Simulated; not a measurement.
# Te2Mo (P6_3/mmc): pressure against volume, fitted and tested on a withheld row

System: Te2Mo (P6_3/mmc), 2 Mo and 4 Te in the cell. From the study “Phonons of Te2Mo (P6_3/mmc) against volume”.

Method: DFT LDA, scalar-relativistic, plane waves, PAW; PAW set soft_1. Settings shared by all rows: cutoff 420 eV, 9×9×2 k-mesh. Spin-orbit coupling is left out, which can matter for the heavy elements here. The PAW files were made for PBE; the program adapts parts of them to the functional of the run, but their partial waves stay those of PBE, an approximation that was not tested in this session. Only the zone centre was solved, so an instability at another wavevector cannot show here.

Each row is one cell with its response, relaxed at fixed volume as far as symmetry leaves anything free; energies are extrapolated to zero smearing, and E0 is that at rest; the axis is the Cartesian z axis of the cell; shape and atoms are relaxed in each cell where symmetry leaves them free.

Computed values, one withheld:

| volume (Å³/atom) | pressure (GPa) |
| --- | --- |
| 21.588 | ? |
| 22.067 | 5.043 |
| 22.547 | 3.397 |
| 23.027 | 2.024 |
| 23.507 | 0.897 |
| 23.746 | 0.420 |
| 23.986 | -0.003 |
| 24.466 | -0.679 |
| 24.946 | -1.154 |
| 25.425 | -1.450 |

In doubt: the program warns that the response may not be converged on this k-mesh (in some of the runs), which bears on the force constants and all frequencies.

Q: What pressure should the row at volume = 21.588 Å³/atom hold? Fit a suitable law to the other rows.

**Law.** The bulk modulus is B = −dP/d ln V, and it changes with volume, so the pressure is fitted as a parabola in u = ln(V/23.746). In symbols, P = c0 + c1 u + c2 u², with pressure in GPa.

**Fit.** Least squares on 9 rows gives c0 = 0.42063, c1 = -44.495 and c2 = 251.897.

| volume (Å³/atom) | u | computed | fit | computed − fit |
| --- | --- | --- | --- | --- |
| 22.067 | -0.073331 | 5.043 | 5.0380 | 0.0050 |
| 22.547 | -0.051812 | 3.397 | 3.4022 | -0.0052 |
| 23.027 | -0.030747 | 2.024 | 2.0268 | -0.0028 |
| 23.507 | -0.010116 | 0.897 | 0.8965 | 0.0005 |
| 23.746 | 0 | 0.420 | 0.4206 | -0.0006 |
| 23.986 | 0.010056 | -0.003 | -0.0013 | -0.0017 |
| 24.466 | 0.02987 | -0.679 | -0.6837 | 0.0047 |
| 24.946 | 0.049299 | -1.154 | -1.1607 | 0.0067 |
| 25.425 | 0.068319 | -1.450 | -1.4435 | -0.0065 |

At V = 23.746, where u = 0, the slope gives B = −dP/d ln V = 44.5 GPa. The fit crosses zero pressure at u = 0.01, V = 23.99 Å³/atom.

**Prediction.** At volume = 21.588 Å³/atom, u = -0.095276, so the law predicts 6.9466 GPa. The computed value is 6.984 GPa, 0.0374 above the prediction (0.5 % of it). The row lies beyond the fitted rows, so this is an extrapolation. The miss is 8.5 times the rms residual of the fit, 0.0044.

Wall times in the study that this comes from, which may hold more runs than are used here (LDA, Te2Mo, 6 atoms, k-mesh 9×9×2, cutoff 420 eV), all on 8 threads of Arm Neoverse N1, shared host:

| run | runs | wall time |
| --- | --- | --- |
| cell relaxation | 11 | 13 to 21 s each |
| DFPT phonons and Raman tensors | 1 | 27 min |
| DFPT phonons | 9 | 2.3 to 4.3 min each |

[Hosts, paths, dates, database ids (printed as entryN), source tags and the programs' standing remarks are cut or masked in the printed files.]
